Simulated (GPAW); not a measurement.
**GaNi3C: what the settings do to the optical spectrum**

Aim: to see which settings the spectrum of GaNi3C depends on, and what each costs.

Calculated with GPAW 26.7.0; DFT, PBE, plane-wave PAW (GPAW data sets), scalar-relativistic, RPA, optical limit.

## Step 1: Starting point

It takes space group Pm-3m (No. 221, cubic). Conventional cell: a = 3.776 Å, b = 3.776 Å, c = 3.776 Å, α = 90.00°, β = 90.00°, γ = 90.00°. Nearest to Ga lie 12 Ni at 2.67 Å. Ni has 2 C at 1.89 Å and 8 Ni at 2.67 Å and 4 Ga at 2.67 Å nearest. Nearest to C lie 6 Ni at 1.89 Å. Farther neighbours are not listed.

## Step 2: Ground state

The self-consistent density comes first; it also tells whether there is a gap, which decides the occupations and the need for a Drude term.

This step: DFT, PBE, plane-wave PAW (GPAW data sets), scalar-relativistic, ground state (GPAW 26.7.0).

Input file gs.py:

```python
from ase import Atoms
from ase.dft.bandgap import bandgap
from gpaw import GPAW, PW, FermiDirac

atoms = Atoms(['Ga', 'Ni', 'Ni', 'Ni', 'C'],
              cell=[[3.77559100, 0.00000000, 0.00000000],
                    [0.00000000, 3.77559100, 0.00000000],
                    [0.00000000, 0.00000000, 3.77559100]],
              scaled_positions=[[0.50000000, 0.50000000, 0.50000000],
                                [0.00000000, 0.00000000, 0.50000000],
                                [0.00000000, 0.50000000, 0.00000000],
                                [0.50000000, 0.00000000, 0.00000000],
                                [0.00000000, 0.00000000, 0.00000000]],
              pbc=[True, True, True])
atoms.set_initial_magnetic_moments([0.0, 1.0, 1.0, 1.0, 0.0])
atoms.calc = GPAW(mode=PW(450), xc='PBE', kpts={'size': (6, 6, 6), 'gamma': True},
                  occupations=FermiDirac(0.05), maxiter=150, txt='gs.txt')
print('energy (eV)', atoms.get_potential_energy())
print('Fermi level (eV)', atoms.calc.get_fermi_level())
print('valence electrons', atoms.calc.get_number_of_electrons())
print('gap (eV)', bandgap(atoms.calc, output=None)[0])
print('direct gap (eV)', bandgap(atoms.calc, direct=True, output=None)[0])
print('moments', atoms.get_magnetic_moments().round(3).tolist())
atoms.calc.write('gs.gpw')
```

The run is started by

```bash
> OMP_NUM_THREADS=1 python gs.py
```

Numbers of over 12 decimals in the logs are rounded to 6 here.

What it wrote:

```text
__  _  _
 | _ |_)|_||  |
 |__||  | ||/\| - 26.7.0

Versions:
  Python: 3.12.14
  ASE:    3.29.0
  Numpy:  2.5.5
  Scipy:  1.18.1
  Libxc:  7.0.0

Input parameters:
  mode=PW(ecut=450.000000),
  kpts=MonkhorstPack(size=(6, 6, 6), gamma=True),
  maxiter=150,
  occupations=Occupations(name='fermi-dirac', width=0.05, fixmagmom=False),
  xc=XC(name='PBE')

Diagonalizing LCAO Hamiltonian
Converting LCAO to pw mode
[...]
|         35 |        20.471 |     0.000 |        20.471 |     0.000 |
|        ... |               |           |               |           |
|         38 |        24.862 |     0.000 |        24.862 |     0.000 |

No gap
No difference between direct/indirect transitions

--- standard output ---
energy (eV) -34.078824
Fermi level (eV) 9.159830
valence electrons 55.0
gap (eV) 0.0
direct gap (eV) 0.0
moments [-0.0, 0.0, 0.0, 0.0, 0.0]
[key lines of the parts left out:]
Converged in 12 steps
Free energy:     -34.094281
dipole moment: (-22.831285, -22.831285, -22.831285)  # |e|*Ang
```

It took 34 s on 1 thread of Arm Neoverse V2, shared host; peak memory 0.18 GiB.

Read-outs, printed or worked out from the files:

```
energy       : -34.08 eV
Fermi energy : 9.160 eV
electrons    : 55
```

There are states at the Fermi level within the smearing, so the occupations stay smeared and the carriers get a Drude term.

## Step 3: Bands for the response

At the fixed density, many empty bands are solved on the mesh of the response, since the spectrum sums over them.

This step: DFT, PBE, plane-wave PAW (GPAW data sets), scalar-relativistic, bands at fixed density (GPAW 26.7.0).

Input file nscf.py:

```python
from ase.dft.bandgap import bandgap
from gpaw import GPAW, FermiDirac

calc = GPAW('gs.gpw').fixed_density(kpts={'size': (10, 10, 10), 'gamma': True}, nbands=54, convergence={'bands': 48},
                                    occupations=FermiDirac(0.05), txt='nscf.txt')
print('gap (eV)', bandgap(calc, output=None)[0])
print('direct gap (eV)', bandgap(calc, direct=True, output=None)[0])
print('top band over the Fermi level (eV)', min(calc.get_eigenvalues(kpt=k)[47] for k in range(len(calc.get_ibz_k_points()))) - calc.get_fermi_level())
calc.write('full.gpw', mode='all')
```

The run is started by

```bash
> OMP_NUM_THREADS=1 python nscf.py
```

What it wrote:

```text
Diagonalizing LCAO Hamiltonian
Converting LCAO to pw mode
convergence criteria:
- Maximum integral of absolute [eigenst]ate change: 4e-08 eV^2 / valence electron
maximum number of iterations: 150

SCF iterations
|iter     |      energy | eigst |  dens |  magmom |
|iter:   1||             | +2.17 |       |  +0.0001|
|iter:   2||             | +1.33 |       |  +0.0001|
|iter:   3||             | +0.25 |       |  +0.0001|
[...]
|iter:  10||             | -5.92 |       |  +0.0001|
|iter:  11||             | -6.80 |       |  +0.0001|
|iter:  12||             | -7.46c|       |  +0.0001|
SCF steps: 12
  __  _  _
 | _ |_)|_||  |
 |__||  | ||/\| - 26.7.0

Versions:
  Python: 3.12.14
  ASE:    3.29.0
  Numpy:  2.5.5
  Scipy:  1.18.1
  Libxc:  7.0.0

Input parameters:
  mode=PW(ecut=450.000000),
  convergence={'bands': 48},
  gpts=array([20, 20, 20]),
  kpts=MonkhorstPack(size=(10, 10, 10), gamma=True),
  maxiter=150,
  nbands=54,
  occupations=Occupations(name='fermi-dirac', width=0.05, fixmagmom=False),
  parallel={},
  xc=XC(name='PBE')

--- standard output ---
gap (eV) 0.0
direct gap (eV) 0.0
top band over the Fermi level (eV) 19.576682
```

Wall time 1.8 min (1 thread); peak memory 0.3 GiB.

## Step 4: Dielectric function, RPA

Local fields let the induced charge screen the field inside the cell, which as a rule lowers ε, most along directions where the density is uneven.

This step: DFT, PBE, plane-wave PAW (GPAW data sets), scalar-relativistic, RPA, optical limit (GPAW 26.7.0).

Input file df.py:

```python
from gpaw.response.df import DielectricFunction

df = DielectricFunction('full.gpw', frequencies={'type': 'nonlinear', 'domega0': 0.03, 'omega2': 8},
                        ecut=80,
                        eta=0.2,
                        nbands=48,
                        rate=0.05,
                        txt='df.txt')
for direction in ['x']:
    df.get_dielectric_function(xc='RPA', direction=direction, filename=f'df_{direction}.csv')
```

The run is started by

```bash
> OMP_NUM_THREADS=1 python df.py
```

What it wrote:

```text
Using integrator: PointIntegrator
NonLinearFrequencyDescriptor(from 0.000 to 88.070 eV, 529 points)
Nonperiodic BCs:  [False False False]
Using integrator: PointIntegrator
NonLinearFrequencyDescriptor(from 0.000 to 88.070 eV, 529 points)
Nonperiodic BCs:  [False False False]
Using integrator: PointIntegrator

Calculating chi0 body with:
    Ground state adapter containing:
    Number of spins: 2
    Number of kpoints: 1000
    Number of irreducible kpoints: 56
    Number of completely occupied states: 26
    Number of partially occupied states: 29

[...]
Integral kind: spectral function wings

Calculating drude chi0 with:
    Number of frequency points:529
    Plasma frequency decay rate: 0.05 eV

    Ground state adapter containing:
    Number of spins: 2
    Number of kpoints: 1000
    Number of irreducible kpoints: 56
    Number of completely occupied states: 26
    Number of partially occupied states: 29

Symmetries of q_c:
    Direct symmetries (Uq -> q): 48
    Indirect symmetries (TUq -> q): 0
In total 48 allowed symmetries.

56 groups of equivalent kpoints. 94.400000% reduction.

Integral kind: intraband
Plasma frequency:
[[3.68+0.j 0.  +0.j 0.  +0.j]
 [0.  +0.j 3.68+0.j 0.  +0.j]
 [0.  +0.j 0.  +0.j 3.68+0.j]]
```

Elapsed: 23 s, on 1 thread; peak memory 0.45 GiB.

Sum at mesh points, not converged in k. The Im ε, E ∥ x by photon energy; read off at these points:

```tsv
photon energy (eV)	Im ε, E ∥ x
1.0	22.7
2.0	8.53
3.0	9.17
4.0	12.3
4.3	13.2
5.0	11.4
6.0	6.07
7.0	5.52
8.0	3.99
9.0	3.44
10.0	2.71
11.0	2.51
12.0	2.06
13.0	1.57
14.0	1.06
15.0	0.815
16.0	0.737
17.0	0.622
18.0	0.675
19.0	0.696
```

The Im ε, E ∥ x has a distinct peak at 4.33 eV. 

## Step 5: Local-field cutoff, 15 eV

The size of the dielectric matrix is changed.

df.py, as its differences from that of step 4:

```diff
@@ -3,3 +3,3 @@
 df = DielectricFunction('full.gpw', frequencies={'type': 'nonlinear', 'domega0': 0.03, 'omega2': 8},
-                        ecut=80,
+                        ecut=15,
                         eta=0.2,
```

The run is started by

```bash
> OMP_NUM_THREADS=1 python df.py
```

What it wrote:

```text
Using integrator: PointIntegrator
NonLinearFrequencyDescriptor(from 0.000 to 88.070 eV, 529 points)
Nonperiodic BCs:  [False False False]
Using integrator: PointIntegrator
NonLinearFrequencyDescriptor(from 0.000 to 88.070 eV, 529 points)
Nonperiodic BCs:  [False False False]
Using integrator: PointIntegrator

Calculating chi0 body with:
    Ground state adapter containing:
    Number of spins: 2
    Number of kpoints: 1000
    Number of irreducible kpoints: 56
    Number of completely occupied states: 26
    Number of partially occupied states: 29

[...]
Integral kind: spectral function wings

Calculating drude chi0 with:
    Number of frequency points:529
    Plasma frequency decay rate: 0.05 eV

    Ground state adapter containing:
    Number of spins: 2
    Number of kpoints: 1000
    Number of irreducible kpoints: 56
    Number of completely occupied states: 26
    Number of partially occupied states: 29

Symmetries of q_c:
    Direct symmetries (Uq -> q): 48
    Indirect symmetries (TUq -> q): 0
In total 48 allowed symmetries.

56 groups of equivalent kpoints. 94.400000% reduction.

Integral kind: intraband
Plasma frequency:
[[3.68+0.j 0.  +0.j 0.  +0.j]
 [0.  +0.j 3.68+0.j 0.  +0.j]
 [0.  +0.j 0.  +0.j 3.68+0.j]]
```

Wall time 21 s (1 thread); peak memory 0.28 GiB.

The local-field cutoff is low, so local fields may not be converged.

The runs together. Table of Im ε by photon energy; read off at these points:

```tsv
photon energy (eV)	base run	local-field cutoff, 15 eV
0.50	37.2	37.3
1.00	22.7	22.8
1.50	14.8	14.9
2.00	8.53	8.64
2.50	7.64	7.79
3.00	9.17	9.49
3.50	10.7	11.0
4.00	12.3	12.9
4.29	13.2	13.8
4.33	13.2	13.7
4.50	13.1	13.2
5.00	11.4	10.8
5.50	6.33	6.02
6.00	6.07	5.90
6.50	6.17	5.98
7.00	5.52	5.28
7.50	4.50	4.36
8.00	3.99	3.92
8.50	3.42	3.41
9.00	3.44	3.40
9.50	3.19	3.17
10.00	2.71	2.73
10.50	2.78	2.84
11.00	2.51	2.63
11.50	2.33	2.52
12.00	2.06	2.26
12.50	1.95	2.05
13.00	1.57	1.64
13.50	1.36	1.32
14.00	1.06	1.00
14.50	0.972	0.918
15.00	0.815	0.780
15.50	0.779	0.744
16.00	0.737	0.709
16.50	0.643	0.633
17.00	0.622	0.618
17.50	0.654	0.653
18.00	0.675	0.682
18.50	0.651	0.658
19.00	0.696	0.703
19.50	0.596	0.607
```

## Step 6: Coarser mesh, 6×6×6

A change of the response mesh tests the sum over the zone.

This step: DFT, PBE, plane-wave PAW (GPAW data sets), scalar-relativistic, bands at fixed density (GPAW 26.7.0).

nscf.py, as its differences from that of step 3:

```diff
@@ -3,3 +3,3 @@
 
-calc = GPAW('gs.gpw').fixed_density(kpts={'size': (10, 10, 10), 'gamma': True}, nbands=54, convergence={'bands': 48},
+calc = GPAW('gs.gpw').fixed_density(kpts={'size': (6, 6, 6), 'gamma': True}, nbands=54, convergence={'bands': 48},
                                     occupations=FermiDirac(0.05), txt='nscf.txt')
```

The run is started by

```bash
> OMP_NUM_THREADS=1 python nscf.py
```

What it wrote:

```text
Diagonalizing LCAO Hamiltonian
Converting LCAO to pw mode
convergence criteria:
- Maximum integral of absolute [eigenst]ate change: 4e-08 eV^2 / valence electron
maximum number of iterations: 150

SCF iterations
|iter     |      energy | eigst |  dens |  magmom |
|iter:   1||             | +2.16 |       |  +0.0001|
|iter:   2||             | +1.34 |       |  +0.0001|
|iter:   3||             | +0.23 |       |  +0.0001|
[...]
|iter:  10||             | -6.31 |       |  +0.0001|
|iter:  11||             | -7.19 |       |  +0.0001|
|iter:  12||             | -7.72c|       |  +0.0001|
SCF steps: 12
  __  _  _
 | _ |_)|_||  |
 |__||  | ||/\| - 26.7.0

Versions:
  Python: 3.12.14
  ASE:    3.29.0
  Numpy:  2.5.5
  Scipy:  1.18.1
  Libxc:  7.0.0

Input parameters:
  mode=PW(ecut=450.000000),
  convergence={'bands': 48},
  gpts=array([20, 20, 20]),
  kpts=MonkhorstPack(size=(6, 6, 6), gamma=True),
  maxiter=150,
  nbands=54,
  occupations=Occupations(name='fermi-dirac', width=0.05, fixmagmom=False),
  parallel={},
  xc=XC(name='PBE')

--- standard output ---
gap (eV) 0.0
direct gap (eV) 0.0
top band over the Fermi level (eV) 19.576682
```

Elapsed: 43 s, on 1 thread; peak memory 0.21 GiB.

## Step 7: Dielectric function on the coarser mesh, 6×6×6

The spectrum is a sum over the zone, so the mesh is the first thing to converge.

This step: DFT, PBE, plane-wave PAW (GPAW data sets), scalar-relativistic, RPA, optical limit (GPAW 26.7.0).

df.py, as its differences from that of step 5:

```diff
@@ -3,3 +3,3 @@
 df = DielectricFunction('full.gpw', frequencies={'type': 'nonlinear', 'domega0': 0.03, 'omega2': 8},
-                        ecut=15,
+                        ecut=80,
                         eta=0.2,
```

The run is started by

```bash
> OMP_NUM_THREADS=1 python df.py
```

What it wrote:

```text
Using integrator: PointIntegrator
NonLinearFrequencyDescriptor(from 0.000 to 88.070 eV, 529 points)
Nonperiodic BCs:  [False False False]
Using integrator: PointIntegrator
NonLinearFrequencyDescriptor(from 0.000 to 88.070 eV, 529 points)
Nonperiodic BCs:  [False False False]
Using integrator: PointIntegrator

Calculating chi0 body with:
    Ground state adapter containing:
    Number of spins: 2
    Number of kpoints: 216
    Number of irreducible kpoints: 20
    Number of completely occupied states: 26
    Number of partially occupied states: 29

[...]
Integral kind: spectral function wings

Calculating drude chi0 with:
    Number of frequency points:529
    Plasma frequency decay rate: 0.05 eV

    Ground state adapter containing:
    Number of spins: 2
    Number of kpoints: 216
    Number of irreducible kpoints: 20
    Number of completely occupied states: 26
    Number of partially occupied states: 29

Symmetries of q_c:
    Direct symmetries (Uq -> q): 48
    Indirect symmetries (TUq -> q): 0
In total 48 allowed symmetries.

20 groups of equivalent kpoints. 90.740741% reduction.

Integral kind: intraband
Plasma frequency:
[[5.69-0.j 0.  +0.j 0.  +0.j]
 [0.  +0.j 5.69-0.j 0.  +0.j]
 [0.  +0.j 0.  +0.j 5.69-0.j]]
```

Elapsed: 11 s, on 1 thread; peak memory 0.44 GiB.

The sum runs over mesh points 0.28 Å⁻¹ apart with no interpolation, so peaks are partly noise of the mesh, and the Drude plasma energy, a sum over the Fermi surface, isn't converged.

The runs together. Im ε against photon energy; read off at these points:

```tsv
photon energy (eV)	base run	dielectric function on the coarser mesh, 6×6×6
1.0	22.7	29.7
2.0	8.53	10.1
3.0	9.17	9.15
4.0	12.3	12.6
4.3	13.2	12.5
4.5	13.1	14.4
5.0	11.4	10.2
6.0	6.07	5.87
7.0	5.52	5.53
8.0	3.99	4.04
9.0	3.44	3.51
10.0	2.71	2.68
11.0	2.51	2.32
12.0	2.06	2.32
13.0	1.57	1.67
14.0	1.06	0.984
15.0	0.815	0.870
16.0	0.737	0.743
17.0	0.622	0.538
18.0	0.675	0.766
19.0	0.696	0.738
```

## Step 8: What came out

**Reading.** The carriers' damping of 0.05 eV is typed, not computed; it shapes the response at the lowest energies. The magnetic state comes from one start and need not be the lowest. The curves end at 20 eV, about where the summed bands run out. In this version of GPAW the matrix elements of the optical limit are incomplete, which can lower ε − 1 by up to a tenth where first-row anions or d states rule, and shift it by more in d metals. GPAW's carrier term has the form −ωp²/(ω + i·rate)², which damps like twice the rate and fails at low energy, so the curves leave the lowest energies out. In the base run the sum runs over mesh points 0.17 Å⁻¹ apart with no interpolation, so peaks are partly noise of the mesh, and the Drude plasma energy, a sum over the Fermi surface, isn't converged.

[Machine, clock and banner lines and Python warnings are left out of the logs.]

[Logs are printed without paths, hosts, clocks, repeated set-up lines and the standing remarks that a program may print on its own settings, such as how far it seeks lower states.]

[Hosts, paths, dates, database ids (printed as entryN), source tags and the programs' standing remarks are cut or masked in the printed files.]
